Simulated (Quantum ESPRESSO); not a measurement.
## CeSi3Ir with and without spin polarisation

Does CeSi3Ir keep a moment from a parallel start?

Program: Quantum ESPRESSO 7.5. Level of theory: PBE; plane waves with SSSP 1.3 efficiency PBE potentials, no spin-orbit coupling. Results are calculated unless marked as measured.

### Step 1. The structure

Symmetry: I4mm, No. 107, tetragonal system. Conventional cell: a = 4.238 Å, b = 4.238 Å, c = 9.840 Å, α = 90.00°, β = 90.00°, γ = 90.00°. Ce has 12 Si at 3.11 to 3.37 Å and 5 Ir at 3.37 Å nearest. Nearest to Si lie 1 Ir at 2.36 Å and 4 Si at 2.58 Å and 4 Ce at 3.11 Å. Nearest to Si lie 2 Ir at 2.38 Å and 6 Si at 2.58 to 3.00 Å and 4 Ce at 3.13 to 3.37 Å. Nearest to Ir lie 5 Si at 2.36 to 2.38 Å and 5 Ce at 3.37 Å. Farther neighbours are not listed.

The cell comes from Materials Project 2023-11-01, a database of computed structures, and need not be the stable phase.

### Step 2. Run 1, typed as ferro +

The signs are those of the starting moments on the seeded atoms, the atoms that are given a moment.

File pw.in:

```
&CONTROL
  calculation = 'scf'
  prefix = 'pwscf'
  outdir = './tmp'
  pseudo_dir = './pseudo'
  disk_io = 'nowf'
  tprnfor = .true.
  tstress = .true.
/
&SYSTEM
  ibrav = 0
  celldm(1) = 8
  nat = 5
  ntyp = 3
  ecutwfc = 50
  ecutrho = 400
  nbnd = 29
  occupations = 'smearing'
  smearing = 'fd'
  degauss = 0.00367493
  nspin = 2
  starting_magnetization(1) = 0.0833
  starting_magnetization(2) = 0
  starting_magnetization(3) = 0
/
&ELECTRONS
  conv_thr = 1d-08
  electron_maxstep = 150
  mixing_beta = 0.3
/
ATOMIC_SPECIES
Ce    140.1160 Ce.paw.z_12.atompaw.wentzcovitch.v1.2.upf
Si     28.0850 Si.pbe-n-rrkjus_psl.1.0.0.UPF
Ir    192.2170 Ir_pbe_v1.2.uspp.F.UPF
CELL_PARAMETERS alat
  -0.5005420009452    0.5005420009452    1.1621653764163
   0.5005420009452   -0.5005420009452    1.1621653764163
   0.5005420009452    0.5005420009452   -1.1621653764163
ATOMIC_POSITIONS crystal
Ce      0.0004069600    0.0004069600    0.0000000000
Si      0.4172190800    0.4172190800    0.0000000000
Si      0.2669443900    0.7669443900    0.5000000000
Si      0.7669443900    0.2669443900    0.5000000000
Ir      0.6574851900    0.6574851900    0.0000000000
K_POINTS automatic
10 10 10 0 0 0
```

Launch:

```console
$ OMP_NUM_THREADS=1 mpirun -n 4 pw.x -nk 4 -in pw.in > pw.out
```

The log of the run:

```text
Program PWSCF v.7.5 starts

     file Ce.paw.z_12.atompaw.wentzcovitch.v1.2.upf: wavefunction(s)  6S 0P 5D 0D 4F 0F renormalized
     Message from routine setup:
     using ibrav=0 with symmetry is DISCOURAGED, use correct ibrav instead

     K-points division:     npool     =       4
     Subspace diagonalization in iterative solution of the eigenvalue problem:

     G-vector sticks info
     --------------------
     sticks:   dense  smooth     PW     G-vecs:    dense   smooth      PW
     Sum        3351    1681    571                80499    28493    5609

     Using Slab Decomposition

     bravais-lattice index     =            0
     lattice parameter (alat)  =       8.0000  a.u.
     unit-cell volume          =     596.3194 (a.u.)^3
     number of atoms/cell      =            5
     number of atomic types    =            3
     number of electrons       =        39.00
     number of Kohn-Sham states=           29
     kinetic-energy cutoff     =      50.0000  Ry
     charge density cutoff     =     400.0000  Ry
     scf convergence threshold =      1.0E-08
     mixing beta               =       0.3000
     number of iterations used =            8  plain     mixing
     Exchange-correlation= SLA  PW   PBE  PBE
                           (   1   4   3   4   0   0   0)

     celldm(1)=   8.000000  celldm(2)=   0.000000  celldm(3)=   0.000000
     celldm(4)=   0.000000  celldm(5)=   0.000000  celldm(6)=   0.000000

     crystal axes: (cart. coord. in units of alat)
               a(1) = (  -0.500542   0.500542   1.162165 )
               a(2) = (   0.500542  -0.500542   1.162165 )
               a(3) = (   0.500542   0.500542  -1.162165 )

     reciprocal axes: (cart. coord. in units 2 pi/alat)
               b(1) = ( -0.000000  0.998917  0.430231 )
               b(2) = (  0.998917 -0.000000  0.430231 )
               b(3) = (  0.998917  0.998917  0.000000 )

     PseudoPot. # 1 for Ce read from file:
     Ce.paw.z_12.atompaw.wentzcovitch.v1.2.upf
     Pseudo is Projector augmented-wave + core cor, Zval = 12.0
     Generated using ATOMPAW code
     Shape of augmentation charge: BESSEL
     Using radial grid of 1102 points,  8 beta functions with:
                l(1) =   0
                l(2) =   0
                l(3) =   1
                l(4) =   1
                l(5) =   2
                l(6) =   2
                l(7) =   3
                l(8) =   3
     Q(r) pseudized with 0 coefficients

     PseudoPot. # 2 for Si read from file:
     Si.pbe-n-rrkjus_psl.1.0.0.UPF
     Pseudo is Ultrasoft + core correction, Zval =  4.0
     Generated using "atomic" code by A. Dal Corso  v.5.1
     Using radial grid of 1141 points,  6 beta functions with:
                l(1) =   0
                l(2) =   0
                l(3) =   1
                l(4) =   1
                l(5) =   2
                l(6) =   2
     Q(r) pseudized with 0 coefficients

     PseudoPot. # 3 for Ir read from file:
     Ir_pbe_v1.2.uspp.F.UPF
     Pseudo is Ultrasoft + core correction, Zval = 15.0
     Generated by new atomic code, or converted to UPF format
     Using radial grid of  983 points,  7 beta functions with:
                l(1) =   0
                l(2) =   0
                l(3) =   1
                l(4) =   1
                l(5) =   1
                l(6) =   2
                l(7) =   2
     Q(r) pseudized with  8 coefficients,  rinner =    1.400   1.400   1.400
                                                       1.400   1.400

     atomic species   valence    mass     pseudopotential
     Ce               12.00   140.11600     Ce( 1.00)
     Si                4.00    28.08500     Si( 1.00)
     Ir               15.00   192.21700     Ir( 1.00)

     Starting magnetic structure
     atomic species   magnetization
     Ce              0.083
     Si              0.000
     Ir              0.000

      8 Sym. Ops. (no inversion) found

   Cartesian axes

     site n.     atom                  positions (alat units)
         1        Ce     tau(   1) = (   0.0000000   0.0000000   0.0009459  )
         2        Si     tau(   2) = (   0.0000000   0.0000000   0.9697551  )
         3        Si     tau(   3) = (   0.5005420   0.0000000   0.6204671  )
         4        Si     tau(   4) = (   0.0000000   0.5005420   0.6204671  )
         5        Ir     tau(   5) = (  -0.0000000  -0.0000000   1.5282130  )

     number of k points=   102  Fermi-Dirac smearing, width (Ry)=  0.0037

     Number of k-points >= 100: set verbosity='high' to print them.

     Dense  grid:    80499 G-vectors     FFT dimensions: (  72,  72,  72)

     Smooth grid:    28493 G-vectors     FFT dimensions: (  50,  50,  50)

     Generating pointlists ...
     new r_m :   0.3027 (alat units)  2.4216 (a.u.) for type    1
     new r_m :   0.2304 (alat units)  1.8429 (a.u.) for type    2
     new r_m :   0.2304 (alat units)  1.8429 (a.u.) for type    3

     Initial potential from superposition of free atoms

     starting charge      38.4913, renormalised to      39.0000

     negative rho (up, down):  1.820E-01 1.821E-01
     Starting wfcs are   56 randomized atomic wfcs
     Checking if some PAW data can be deallocated...

     Self-consistent Calculation

     iteration #  1     ecut=    50.00 Ry     beta= 0.30
     Davidson diagonalization with overlap
     ethr =  1.00E-02,  avg # of iterations =  2.1

     negative rho (up, down):  1.634E-01 1.636E-01

     total energy              =    -697.20565303 Ry
     estimated scf accuracy    <       3.26883862 Ry

     total magnetization       =     1.05 Bohr mag/cell
     absolute magnetization    =     1.13 Bohr mag/cell

     iteration #  2     ecut=    50.00 Ry     beta= 0.30
     Davidson diagonalization with overlap
     ethr =  8.38E-03,  avg # of iterations =  3.8

     negative rho (up, down):  1.656E-01 1.658E-01

     total energy              =    -698.50651545 Ry
     estimated scf accuracy    <       3.23863150 Ry

     total magnetization       =     0.04 Bohr mag/cell
     absolute magnetization    =     0.12 Bohr mag/cell

     iteration #  3     ecut=    50.00 Ry     beta= 0.30
     Davidson diagonalization with overlap
     ethr =  8.30E-03,  avg # of iterations =  1.0

     negative rho (up, down):  1.650E-01 1.653E-01

     total energy              =    -698.34906034 Ry
     estimated scf accuracy    <       1.15719128 Ry

     total magnetization       =     0.09 Bohr mag/cell
     absolute magnetization    =     0.16 Bohr mag/cell

     [... further iterations left out ...]

     iteration # 19     ecut=    50.00 Ry     beta= 0.30
     Davidson diagonalization with overlap
     ethr =  1.20E-10,  avg # of iterations =  3.6

     negative rho (up, down):  1.576E-01 1.581E-01

     total energy              =    -698.38571010 Ry
     estimated scf accuracy    <       0.00000006 Ry

     total magnetization       =     0.48 Bohr mag/cell
     absolute magnetization    =     0.54 Bohr mag/cell

     iteration # 20     ecut=    50.00 Ry     beta= 0.30
     Davidson diagonalization with overlap
     ethr =  1.20E-10,  avg # of iterations =  1.3

     negative rho (up, down):  1.576E-01 1.581E-01

     total energy              =    -698.38571012 Ry
     estimated scf accuracy    <       0.00000003 Ry

     total magnetization       =     0.48 Bohr mag/cell
     absolute magnetization    =     0.54 Bohr mag/cell

     iteration # 21     ecut=    50.00 Ry     beta= 0.30
     Davidson diagonalization with overlap
     ethr =  7.20E-11,  avg # of iterations =  2.7

     negative rho (up, down):  1.576E-01 1.581E-01

     total energy              =    -698.38571014 Ry
     estimated scf accuracy    <       0.00000001 Ry

     total magnetization       =     0.48 Bohr mag/cell
     absolute magnetization    =     0.54 Bohr mag/cell

     iteration # 22     ecut=    50.00 Ry     beta= 0.30
     Davidson diagonalization with overlap
     ethr =  2.60E-11,  avg # of iterations =  3.1

     negative rho (up, down):  1.576E-01 1.581E-01

     Magnetic moment per site  (integrated on atomic sphere of radius R)
     atom   1 (R=0.303)  charge=  9.3831  magn=  0.4541
     atom   2 (R=0.230)  charge=  1.8437  magn= -0.0017
     atom   3 (R=0.230)  charge=  1.8229  magn= -0.0013
     atom   4 (R=0.230)  charge=  1.8229  magn= -0.0013
     atom   5 (R=0.230)  charge= 11.6045  magn= -0.0129

     End of self-consistent calculation

     Number of k-points >= 100: set verbosity='high' to print the bands.

     the Fermi energy is    13.7848 ev

!    total energy              =    -698.38571015 Ry
     estimated scf accuracy    <          2.7E-09 Ry
     smearing contrib. (-TS)   =      -0.00296688 Ry
     internal energy E=F+TS    =    -698.38274327 Ry

     The total energy is F=E-TS. E is the sum of the following terms:
     one-electron contribution =     -52.95029545 Ry
     hartree contribution      =      51.54657562 Ry
     xc contribution           =     -82.95069491 Ry
     ewald contribution        =    -209.16429662 Ry
     one-center paw contrib.   =    -404.86403192 Ry

     total magnetization       =     0.48 Bohr mag/cell
     absolute magnetization    =     0.54 Bohr mag/cell

     convergence has been achieved in  22 iterations

     negative rho (up, down):  1.576E-01 1.581E-01

     Forces acting on atoms (cartesian axes, Ry/au):

     atom    1 type  1   force =     0.00000000    0.00000000   -0.00299184
     atom    2 type  2   force =    -0.00000000   -0.00000000   -0.00288859
     atom    3 type  2   force =    -0.00000000   -0.00000000    0.00316835
     atom    4 type  2   force =    -0.00000000   -0.00000000    0.00316835
     atom    5 type  3   force =     0.00000000    0.00000000   -0.00045627

     Total force =     0.006130     Total SCF correction =     0.000011

     Computing stress (Cartesian axis) and pressure

     negative rho (up, down):  1.576E-01 1.581E-01
          total   stress  (Ry/bohr**3)                   (kbar)     P=       -0.91
   0.00000643  -0.00000000  -0.00000000            0.95       -0.00       -0.00
  -0.00000000   0.00000643  -0.00000000           -0.00        0.95       -0.00
  -0.00000000  -0.00000000  -0.00003137           -0.00       -0.00       -4.61

=------------------------------------------------------------------------------=
   JOB DONE.
=------------------------------------------------------------------------------=
```

Run time: 2.3 min. Hardware: 4 MPI ranks of AMD EPYC 9R45, shared host; peak memory 1.6 GiB.

Spin moment in the atom's sphere by atom:

```csv
atom,spin moment in the atom's sphere (μB)
Ce1,0.454
Si2,-0.002
Si3,-0.001
Si4,-0.001
Ir5,-0.013
```

This step gave:

- smearing term TS: 0.04037 eV
- pressure: -0.0907 GPa
- magnetization: 0.485 μB
- absolute magnetization: 0.539 μB
- final state: ferromagnetic

### Step 3. Run 2, typed as no spin polarisation

pw.in: that of step 2 with these lines changed.

```diff
@@ -16,3 +16,3 @@
   ecutrho = 400
-  nbnd = 29
+  nbnd = 28
   occupations = 'smearing'
@@ -20,6 +20,2 @@
   degauss = 0.00367493
-  nspin = 2
-  starting_magnetization(1) = 0.0833
-  starting_magnetization(2) = 0
-  starting_magnetization(3) = 0
 /
```

The log of the run:

```text
[banner, memory and clock lines left out]
Program PWSCF v.7.5 starts

     file Ce.paw.z_12.atompaw.wentzcovitch.v1.2.upf: wavefunction(s)  6S 0P 5D 0D 4F 0F renormalized
     Message from routine setup:
     using ibrav=0 with symmetry is DISCOURAGED, use correct ibrav instead

     bravais-lattice index     =            0
     lattice parameter (alat)  =       8.0000  a.u.
     unit-cell volume          =     596.3194 (a.u.)^3
     number of atoms/cell      =            5
     number of atomic types    =            3
     number of electrons       =        39.00
     number of Kohn-Sham states=           28
     kinetic-energy cutoff     =      50.0000  Ry
     charge density cutoff     =     400.0000  Ry
     scf convergence threshold =      1.0E-08
     mixing beta               =       0.3000
     number of iterations used =            8  plain     mixing
     Exchange-correlation= SLA  PW   PBE  PBE
                           (   1   4   3   4   0   0   0)

     celldm(1)=   8.000000  celldm(2)=   0.000000  celldm(3)=   0.000000
     celldm(4)=   0.000000  celldm(5)=   0.000000  celldm(6)=   0.000000

     crystal axes: (cart. coord. in units of alat)
               a(1) = (  -0.500542   0.500542   1.162165 )
               a(2) = (   0.500542  -0.500542   1.162165 )
               a(3) = (   0.500542   0.500542  -1.162165 )

     reciprocal axes: (cart. coord. in units 2 pi/alat)
               b(1) = ( -0.000000  0.998917  0.430231 )
               b(2) = (  0.998917 -0.000000  0.430231 )
               b(3) = (  0.998917  0.998917  0.000000 )

     PseudoPot. # 1 for Ce read from file:
     Ce.paw.z_12.atompaw.wentzcovitch.v1.2.upf
     Pseudo is Projector augmented-wave + core cor, Zval = 12.0

     PseudoPot. # 2 for Si read from file:
     Si.pbe-n-rrkjus_psl.1.0.0.UPF
     Pseudo is Ultrasoft + core correction, Zval =  4.0

     PseudoPot. # 3 for Ir read from file:
     Ir_pbe_v1.2.uspp.F.UPF
     Pseudo is Ultrasoft + core correction, Zval = 15.0

     atomic species   valence    mass     pseudopotential
     Ce               12.00   140.11600     Ce( 1.00)
     Si                4.00    28.08500     Si( 1.00)
     Ir               15.00   192.21700     Ir( 1.00)

      8 Sym. Ops. (no inversion) found

   Cartesian axes

     site n.     atom                  positions (alat units)
         1        Ce     tau(   1) = (   0.0000000   0.0000000   0.0009459  )
         2        Si     tau(   2) = (   0.0000000   0.0000000   0.9697551  )
         3        Si     tau(   3) = (   0.5005420   0.0000000   0.6204671  )
         4        Si     tau(   4) = (   0.0000000   0.5005420   0.6204671  )
         5        Ir     tau(   5) = (  -0.0000000  -0.0000000   1.5282130  )

     number of k points=   102  Fermi-Dirac smearing, width (Ry)=  0.0037

     Number of k-points >= 100: set verbosity='high' to print them.

     Dense  grid:    80499 G-vectors     FFT dimensions: (  72,  72,  72)

     Smooth grid:    28493 G-vectors     FFT dimensions: (  50,  50,  50)

     Initial potential from superposition of free atoms

     starting charge      38.4913, renormalised to      39.0000

     negative rho (up, down):  3.641E-01 0.000E+00
     Starting wfcs are   56 randomized atomic wfcs
     Checking if some PAW data can be deallocated...

     Self-consistent Calculation

     iteration #  1     ecut=    50.00 Ry     beta= 0.30
     Davidson diagonalization with overlap
     ethr =  1.00E-02,  avg # of iterations =  2.0

     negative rho (up, down):  3.277E-01 0.000E+00

     total energy              =    -697.15699907 Ry
     estimated scf accuracy    <       3.03845854 Ry

     iteration #  2     ecut=    50.00 Ry     beta= 0.30
     Davidson diagonalization with overlap
     ethr =  7.79E-03,  avg # of iterations =  5.3

     negative rho (up, down):  3.317E-01 0.000E+00

     total energy              =    -698.36390424 Ry
     estimated scf accuracy    <       3.02448558 Ry

     [... further iterations left out ...]

     iteration # 20     ecut=    50.00 Ry     beta= 0.30
     Davidson diagonalization with overlap
     ethr =  2.79E-10,  avg # of iterations =  4.2

     negative rho (up, down):  3.157E-01 0.000E+00

     total energy              =    -698.38534973 Ry
     estimated scf accuracy    <       0.00000002 Ry

     iteration # 21     ecut=    50.00 Ry     beta= 0.30
     Davidson diagonalization with overlap
     ethr =  5.69E-11,  avg # of iterations =  3.5

     negative rho (up, down):  3.157E-01 0.000E+00

     End of self-consistent calculation

     Number of k-points >= 100: set verbosity='high' to print the bands.

     the Fermi energy is    13.7890 ev

!    total energy              =    -698.38534974 Ry
     estimated scf accuracy    <          1.6E-09 Ry
     smearing contrib. (-TS)   =      -0.00320610 Ry
     internal energy E=F+TS    =    -698.38214364 Ry

     The total energy is F=E-TS. E is the sum of the following terms:
     one-electron contribution =     -52.94597508 Ry
     hartree contribution      =      51.52929932 Ry
     xc contribution           =     -82.93805441 Ry
     ewald contribution        =    -209.16429662 Ry
     one-center paw contrib.   =    -404.86311684 Ry

     convergence has been achieved in  21 iterations

     negative rho (up, down):  3.157E-01 0.000E+00

     Forces acting on atoms (cartesian axes, Ry/au):

     atom    1 type  1   force =    -0.00000000   -0.00000000   -0.00415531
     atom    2 type  2   force =     0.00000000    0.00000000   -0.00282630
     atom    3 type  2   force =     0.00000000    0.00000000    0.00329813
     atom    4 type  2   force =     0.00000000    0.00000000    0.00329813
     atom    5 type  3   force =     0.00000000    0.00000000    0.00038534

     Total force =     0.006867     Total SCF correction =     0.000030

     Computing stress (Cartesian axis) and pressure

     negative rho (up, down):  3.157E-01 0.000E+00
          total   stress  (Ry/bohr**3)                   (kbar)     P=       -3.01
  -0.00000485   0.00000000  -0.00000000           -0.71        0.00       -0.00
  -0.00000000  -0.00000485  -0.00000000           -0.00       -0.71       -0.00
   0.00000000  -0.00000000  -0.00005170            0.00       -0.00       -7.61
```

Run time: 67 s. Hardware: 4 MPI ranks; peak memory 1.3 GiB.

Read from the output:

| Item | Value |
| --- | --- |
| smearing term TS | 0.04362 eV |
| pressure | -0.3011 GPa |
| final state | non-magnetic (no spin polarisation) |

### Step 4. What a mistake does

As a test, an input with a fault in it is run.

pw.in: that of step 3 with these lines changed.

```diff
@@ -11,3 +11,2 @@
   ibrav = 0
-  celldm(1) = 8
   nat = 5
@@ -16,3 +15,3 @@
   ecutrho = 400
-  nbnd = 28
+  nbnd = 29
   occupations = 'smearing'
@@ -20,2 +19,7 @@
   degauss = 0.00367493
+  nspin = 2
+  lspinorb = .true.
+  starting_magnetization(1) = 0.0833
+  starting_magnetization(2) = 0
+  starting_magnetization(3) = 0
 /
@@ -23,3 +27,3 @@
   conv_thr = 1d-08
-  electron_maxstep = 150
+  electron_maxstep = 75
   mixing_beta = 0.3
@@ -30,6 +34,6 @@
 Ir    192.2170 Ir_pbe_v1.2.uspp.F.UPF
-CELL_PARAMETERS alat
-  -0.5005420009452    0.5005420009452    1.1621653764163
-   0.5005420009452   -0.5005420009452    1.1621653764163
-   0.5005420009452    0.5005420009452   -1.1621653764163
+CELL_PARAMETERS angstrom
+  -2.1190033600    2.1190033600    4.9199314600
+   2.1190033600   -2.1190033600    4.9199314600
+   2.1190033600    2.1190033600   -4.9199314600
 ATOMIC_POSITIONS crystal
```

The log of the run:

```text
     [... lines left out ...]
Program PWSCF v.7.5 starts
     [... lines left out ...]
     Error in routine setup (1):
     spin orbit requires a non collinear calculation
 %%%%%%%%%%%%%%%%%%%%%%%%%%%%%%%%%%%%%%%%%%%%%%%%%%%%%%%%%%%%%%%%%%%%%%%%%%%%%%
     stopping ...
```

The job ended after 0.78 s (4 MPI ranks; peak memory 0.08 GiB).

The program refused the input before any cycle.

The program's message: “setup (1): spin orbit requires a non collinear calculation”

The fault put into the input: spin-orbit coupling without noncolin.

### Step 5. Energies of the orders

An order is kept where moments of 0.15 μB or more survive with the typed signs; meshes match where a doubled cell samples the same k points as the first cell.

Orders:

```csv
start,final state,typed order kept,energy over the lowest (meV a seeded atom),largest site moment (μB),net moment (μB a cell of the first run),mesh matched,CPU time (s)
ferro +,ferromagnetic,yes,0,0.4541,0.4848,yes,539.9
no spin polarisation,non-magnetic,-,4.904,0,0,yes,269
```

[end of part 1 of 2]

[Logs and program files are shortened in this print: banners, set-up blocks, solver, clock and traceback lines can be left out without a mark of their own.]

[Logs are printed without paths, hosts, clocks, repeated set-up lines and the standing remarks that a program may print on its own settings, such as how far it seeks lower states.]

[Hosts, paths, dates, database ids (printed as entryN), source tags and the programs' standing remarks are cut or masked in the printed files.]

[Where a cell is said to come from a database of computed structures, the database is the Materials Project.]
